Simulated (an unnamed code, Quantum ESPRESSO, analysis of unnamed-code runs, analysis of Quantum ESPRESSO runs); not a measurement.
# Reproducing a measured local vibrational mode: N3VH centre in diamond (Quantum ESPRESSO), part 2 of 2

How near does this set-up come to the measured local vibrational mode? Subject: N3VH centre in diamond. Set-up: PBE, PseudoDojo 0.4.1 SR PBE standard, 32-site cell, PBE lattice, k: the single point 1/4 1/4 1/4, start relaxed with the unnamed code. The model is a cell of 32 host atoms with 1 site emptied, N put on another atom's site, N put on another atom's site, N put on another atom's site and H put in between. The frequencies come from force constants among the defect atom and its neighbours, with the masses of the isotopes named. Other potentials or another program check that the number doesn't hang on one set of files.

Quantum ESPRESSO 7.5; PBE, PseudoDojo 0.4.1 SR PBE standard, 32-site cell, PBE lattice, k: the single point 1/4 1/4 1/4, start relaxed with the unnamed code.

So far. Step 2 (Relaxation, charge 0): Neighbours of the added atoms: H32: C31 1.07, N22 1.96, N26 1.96 Å.

### 3. Atom N22 moved by 0.015 A along x

Force constants come from the forces after small displacements. One such run is shown.

This step: Quantum ESPRESSO plane-wave DFT, PBE, PseudoDojo 0.4.1 SR PBE standard potentials; single point of a defect supercell.

pw.in

```
&CONTROL
  calculation = 'scf'
  prefix = 'pwscf'
  outdir = './tmp'
  pseudo_dir = './pseudo'
  tprnfor = .true.
  disk_io = 'low'
/
&SYSTEM
  ibrav = 0
  nat = 32
  ntyp = 3
  ecutwfc = 84
  nbnd = 68
  occupations = 'smearing'
  smearing = 'fd'
  degauss = 0.00073499
  nosym = .true.
/
&ELECTRONS
  conv_thr = 1d-10
  electron_maxstep = 100
  mixing_beta = 0.5
/
ATOMIC_SPECIES
C     12.0110 C.upf
N     14.0070 N.upf
H      1.0080 H.upf
CELL_PARAMETERS angstrom
  -3.5717645206    3.5717645206    3.5717645206
   3.5717645206   -3.5717645206    3.5717645206
   3.5717645206    3.5717645206   -3.5717645206
ATOMIC_POSITIONS crystal
C     -0.0002711075   -0.0013812307    0.4994625955
C      0.0005687122    0.2555946813    0.2563962314
[... 3 atom lines left out ...]
C      0.2567038827    0.2555940208    0.0002595209
C      0.2433653297    0.4976925583    0.7424380087
C      0.2433656199    0.7416366250    0.4984944267
[... 1 atom line left out ...]
C      0.4988026308    0.2422554285    0.7424378500
C      0.4988025028    0.7416363067    0.2430571789
[... 2 atom lines left out ...]
C      0.7427460080    0.4976921185    0.2430565933
[... 7 atom lines left out ...]
N      0.2263174485    0.5003145544    0.5011161180
[... 2 atom lines left out ...]
N      0.4993250866    0.2252073255    0.4990164232
N      0.4993244742    0.4982143398    0.2260079780
[... 4 atom lines left out ...]
C      0.7658770734    0.7647694386    0.7655691134
H      0.5922639072    0.5911697704    0.5919588454
K_POINTS crystal
1
0.25 0.25 0.25 1.0
```

Launch:

```
> OMP_NUM_THREADS=1 pw.x -in pw.in > pw.out
```

The program printed:

```text
[banner, memory and clock lines left out]
          URL

     G-vector sticks info

     bravais-lattice index     =            0
     lattice parameter (alat)  =      11.6907  a.u.
     unit-cell volume          =    1229.9998 (a.u.)^3
     number of atoms/cell      =           32
     number of atomic types    =            3
     number of electrons       =       128.00
     number of Kohn-Sham states=           68
     kinetic-energy cutoff     =      84.0000  Ry
     charge density cutoff     =     336.0000  Ry
     scf convergence threshold =      1.0E-10
     mixing beta               =       0.5000
     number of iterations used =            8  plain     mixing
     Exchange-correlation= PBE
                           (   1   4   3   4   0   0   0)

     celldm(1)=  11.690748  celldm(2)=   0.000000  celldm(3)=   0.000000
     celldm(4)=   0.000000  celldm(5)=   0.000000  celldm(6)=   0.000000

     crystal axes: (cart. coord. in units of alat)
               a(1) = (  -0.577350   0.577350   0.577350 )
               a(2) = (   0.577350  -0.577350   0.577350 )
               a(3) = (   0.577350   0.577350  -0.577350 )

     reciprocal axes: (cart. coord. in units 2 pi/alat)
               b(1) = ( -0.000000  0.866025  0.866025 )
               b(2) = (  0.866025 -0.000000  0.866025 )
               b(3) = (  0.866025  0.866025  0.000000 )

     PseudoPot. # 1 for C  read from file:
     C.upf
     Pseudo is Norm-conserving + core correction, Zval =  4.0
     Generated using ONCVPSP code by D. R. Hamann
     Using radial grid of 1248 points,  4 beta functions with:
                l(1) =   0
                l(2) =   0
                l(3) =   1
                l(4) =   1

     PseudoPot. # 2 for N  read from file:
     N.upf
     Pseudo is Norm-conserving + core correction, Zval =  5.0
     Generated using ONCVPSP code by D. R. Hamann
     Using radial grid of 1058 points,  4 beta functions with:
                l(1) =   0
                l(2) =   0
                l(3) =   1
                l(4) =   1

     PseudoPot. # 3 for H  read from file:
     H.upf
     Pseudo is Norm-conserving, Zval =  1.0
     Generated using ONCVPSP code by D. R. Hamann
     Using radial grid of 1166 points,  3 beta functions with:
                l(1) =   0
                l(2) =   0
                l(3) =   1

     atomic species   valence    mass     pseudopotential
     C                 4.00    12.01100     C ( 1.00)
     N                 5.00    14.00700     N ( 1.00)
     H                 1.00     1.00800     H ( 1.00)

     No symmetry found

   Cartesian axes

     site n.     atom                  positions (alat units)
         1        C      tau(   1) = (   0.2877239   0.2890058  -0.2893188  )
         2        C      tau(   2) = (   0.2952697   0.0007911  -0.0001344  )
         3        C      tau(   3) = (   0.2877245  -0.2883935   0.2880808  )
         4        C      tau(   4) = (   0.8689762   0.0020289   0.0011039  )
         5        C      tau(   5) = (  -0.0004907   0.2965512  -0.0001344  )
         6        C      tau(   6) = (  -0.0004909   0.0007906   0.2956255  )
         7        C      tau(   7) = (   0.5754827   0.2818109  -0.0007968  )
         8        C      tau(   8) = (   0.5754828   0.0001290   0.2808854  )
         9        C      tau(   9) = (  -0.2896749   0.2890060   0.2880800  )
        10        C      tau(  10) = (   0.2805291   0.5767643  -0.0007966  )
[...]
22        N      tau(  22) = (   0.4475118   0.1311272   0.1302017  )
[...]
25        N      tau(  25) = (   0.1298453   0.4463692   0.1302017  )
        26        N      tau(  26) = (   0.1298448   0.1311267   0.4454435  )
        27        C      tau(  27) = (   0.1418699  -0.1470630   0.7236126  )
        28        C      tau(  28) = (  -0.1483447   0.7245387   0.1422260  )
        29        C      tau(  29) = (  -0.1427354   0.4293173   0.4283916  )
        30        C      tau(  30) = (  -0.1483449   0.1431512   0.7236130  )
        31        C      tau(  31) = (   0.4413620   0.4426410   0.4417176  )
        32        H      tau(  32) = (   0.3411359   0.3423993   0.3414882  )

     number of k points=     1  Fermi-Dirac smearing, width (Ry)=  0.0007
                       cart. coord. in units 2pi/alat
        k(    1) = (   0.4330127   0.4330127   0.4330127), wk =   2.0000000

     Dense  grid:   128207 G-vectors     FFT dimensions: (  72,  72,  72)

     Initial potential from superposition of free atoms

     starting charge     127.9987, renormalised to     128.0000
     Starting wfcs are  125 randomized atomic wfcs

     Self-consistent Calculation

     iteration #  1     ecut=    84.00 Ry     beta= 0.50
     Davidson diagonalization with overlap
     ethr =  1.00E-02,  avg # of iterations =  3.0

     total energy              =    -400.05218223 Ry
     estimated scf accuracy    <       1.90587867 Ry

     iteration #  2     ecut=    84.00 Ry     beta= 0.50
     Davidson diagonalization with overlap
     ethr =  1.49E-03,  avg # of iterations =  2.0

     total energy              =    -400.08574311 Ry
     estimated scf accuracy    <       0.28506377 Ry

     iteration #  3     ecut=    84.00 Ry     beta= 0.50
     Davidson diagonalization with overlap
     ethr =  2.23E-04,  avg # of iterations =  8.0

     total energy              =    -400.12294686 Ry
     estimated scf accuracy    <       0.01526101 Ry

     iteration #  4     ecut=    84.00 Ry     beta= 0.50
     Davidson diagonalization with overlap
     ethr =  1.19E-05,  avg # of iterations = 10.0

     total energy              =    -400.12690651 Ry
     estimated scf accuracy    <       0.00131211 Ry

     iteration #  5     ecut=    84.00 Ry     beta= 0.50
     Davidson diagonalization with overlap
     ethr =  1.03E-06,  avg # of iterations = 18.0

     total energy              =    -400.12739348 Ry
     estimated scf accuracy    <       0.00020845 Ry

     iteration #  6     ecut=    84.00 Ry     beta= 0.50
     Davidson diagonalization with overlap
     ethr =  1.63E-07,  avg # of iterations =  3.0

     total energy              =    -400.12746195 Ry
     estimated scf accuracy    <       0.00002668 Ry

     iteration #  7     ecut=    84.00 Ry     beta= 0.50
     Davidson diagonalization with overlap
     ethr =  2.08E-08,  avg # of iterations =  5.0

     total energy              =    -400.12746951 Ry
     estimated scf accuracy    <       0.00000268 Ry

     iteration #  8     ecut=    84.00 Ry     beta= 0.50
     Davidson diagonalization with overlap
     ethr =  2.10E-09,  avg # of iterations =  5.0

     total energy              =    -400.12747073 Ry
     estimated scf accuracy    <       0.00000023 Ry

     iteration #  9     ecut=    84.00 Ry     beta= 0.50
     Davidson diagonalization with overlap
     ethr =  1.82E-10,  avg # of iterations =  5.0

     total energy              =    -400.12747085 Ry
     estimated scf accuracy    <       0.00000010 Ry

     iteration # 10     ecut=    84.00 Ry     beta= 0.50
     Davidson diagonalization with overlap
     ethr =  7.93E-11,  avg # of iterations =  2.0

     total energy              =    -400.12747085 Ry
     estimated scf accuracy    <       0.00000003 Ry

     iteration # 11     ecut=    84.00 Ry     beta= 0.50
     Davidson diagonalization with overlap
     ethr =  1.99E-11,  avg # of iterations =  5.0

     total energy              =    -400.12747086 Ry
     estimated scf accuracy    <       0.00000003 Ry

     iteration # 12     ecut=    84.00 Ry     beta= 0.50
     Davidson diagonalization with overlap
     ethr =  1.99E-11,  avg # of iterations =  2.0

     total energy              =    -400.12747086 Ry
     estimated scf accuracy    <          6.2E-09 Ry

     iteration # 13     ecut=    84.00 Ry     beta= 0.50
     Davidson diagonalization with overlap
     ethr =  4.85E-12,  avg # of iterations =  5.0

     total energy              =    -400.12747086 Ry
     estimated scf accuracy    <          3.5E-09 Ry

     iteration # 14     ecut=    84.00 Ry     beta= 0.50
     Davidson diagonalization with overlap
     ethr =  2.74E-12,  avg # of iterations =  1.0

     total energy              =    -400.12747086 Ry
     estimated scf accuracy    <          1.5E-09 Ry

     iteration # 15     ecut=    84.00 Ry     beta= 0.50
     Davidson diagonalization with overlap
     ethr =  1.13E-12,  avg # of iterations =  4.0

     End of self-consistent calculation

          k = 0.4330 0.4330 0.4330 ( 16052 PWs)   bands (ev):

    -7.8519  -7.7841  -7.7727  -6.8491  -4.8222  -4.8207  -3.3478  -2.9130
    -2.9092  -2.8635  -2.7670  -2.7623  -2.6650  -2.5894  -2.5891  -1.3920
     1.3871   1.3924   1.5358   1.6205   1.6230   1.7732   1.7753   1.7839
     1.9585   2.1293   2.1340   3.4999   5.2422   5.2643   5.4015   5.4159
     5.4174   5.4675   5.8150   5.8208   5.8223   6.0297   6.0327   6.1413
     6.5416   6.6268   6.6277   7.0752   7.3015   7.3023   7.5938   7.6020
     7.8277   7.9078   7.9202   7.9247   7.9527   8.9341   8.9441   9.0263
    10.6792  10.6858  10.6878  10.8936  10.8955  12.1372  12.6701  12.6802
    18.1176  18.1204  18.4154  18.5544

     the Fermi energy is    15.3286 ev

!    total energy              =    -400.12747086 Ry
     estimated scf accuracy    <          9.3E-12 Ry
     smearing contrib. (-TS)   =       0.00000000 Ry
     internal energy E=F+TS    =    -400.12747086 Ry

     The total energy is F=E-TS. E is the sum of the following terms:
     one-electron contribution =     109.62085950 Ry
     hartree contribution      =      40.11374429 Ry
     xc contribution           =    -140.56753191 Ry
     ewald contribution        =    -409.29454274 Ry

     convergence has been achieved in  15 iterations

     Forces acting on atoms (cartesian axes, Ry/au):

     atom    1 type  1   force =     0.00013042   -0.00008055   -0.00039946
     atom    2 type  1   force =     0.00485627    0.00235550    0.00235741
     atom    3 type  1   force =     0.00013019   -0.00039850   -0.00008126
     atom    4 type  1   force =    -0.00021130    0.00008100    0.00008026
     atom    5 type  1   force =    -0.00001324    0.00026596   -0.00024303
     atom    6 type  1   force =    -0.00001292   -0.00024162    0.00026717
     atom    7 type  1   force =     0.00602530    0.00118652   -0.00051332
     atom    8 type  1   force =     0.00602509   -0.00051463    0.00118690
     atom    9 type  1   force =    -0.00017515   -0.00012241   -0.00011858
     atom   10 type  1   force =     0.00013219    0.00043102   -0.00003679
[...]
atom   28 type  1   force =     0.00006251   -0.00002182    0.00005477
     atom   29 type  1   force =    -0.00037086    0.00030694    0.00030722
     atom   30 type  1   force =     0.00006267    0.00005337   -0.00001961
     atom   31 type  1   force =    -0.00014867   -0.00006405   -0.00006482
     atom   32 type  3   force =    -0.00016729   -0.00010264   -0.00011928

     Total force =     0.025167     Total SCF correction =     0.000003
```

At this level the gap is 5.44 eV on the k-mesh of the self-consistent run, which can miss the band edges.

### 4. Local vibrational modes

Analysis of the runs above: force constants by central differences of Quantum ESPRESSO plane-wave DFT, PBE, PseudoDojo 0.4.1 SR PBE standard potentials forces among the atoms nearest to a defect, the others at rest.

The modes with the largest weight on the probed atoms (the light atom of a pair), for the masses of each isotope. Modes of the displaced atoms (local only where they lie over the host's phonons):

| isotopes | mode (cm⁻¹) | share of the defect atoms |
| --- | --- | --- |
| H | 3176 | 0.927 |
| H | 1336 | 0.833 |
| H | 1336 | 0.833 |

### 5. Outcome

```json
{
  "distance from the defect atom to its nearest neighbour": "1.074 Å",
  "C-H stretch, 1H": "3176 cm⁻¹",
  "C-H bend, 1H": "1336 cm⁻¹"
}
```

**Reading.** C-H stretch, 1H: computed 3176 cm⁻¹, measured 3107 cm⁻¹; 69 cm⁻¹ (2 %) above the measurement. C-H bend, 1H: computed 1336 cm⁻¹, measured 1405 cm⁻¹; 69 cm⁻¹ (5 %) below the measurement. The computed value is harmonic, while the measured line is the anharmonic fundamental, which for X–H stretches usually lies a few per cent lower. Only the named neighbours move, so modes near the host's band are approximate. Limits: the periodic copies of the defect are only 6.2 Å apart.

[Logs are printed without paths, hosts, clocks, repeated set-up lines and the standing remarks that a program may print on its own settings, such as how far it seeks lower states.]

[Hosts, paths, dates, database ids (printed as entryN), source tags and the programs' standing remarks are cut or masked in the printed files.]

[For some hosts the program warned that the k-mesh of the response run may be too coarse for force constants and the static dielectric constant; such warnings are not shown here.]
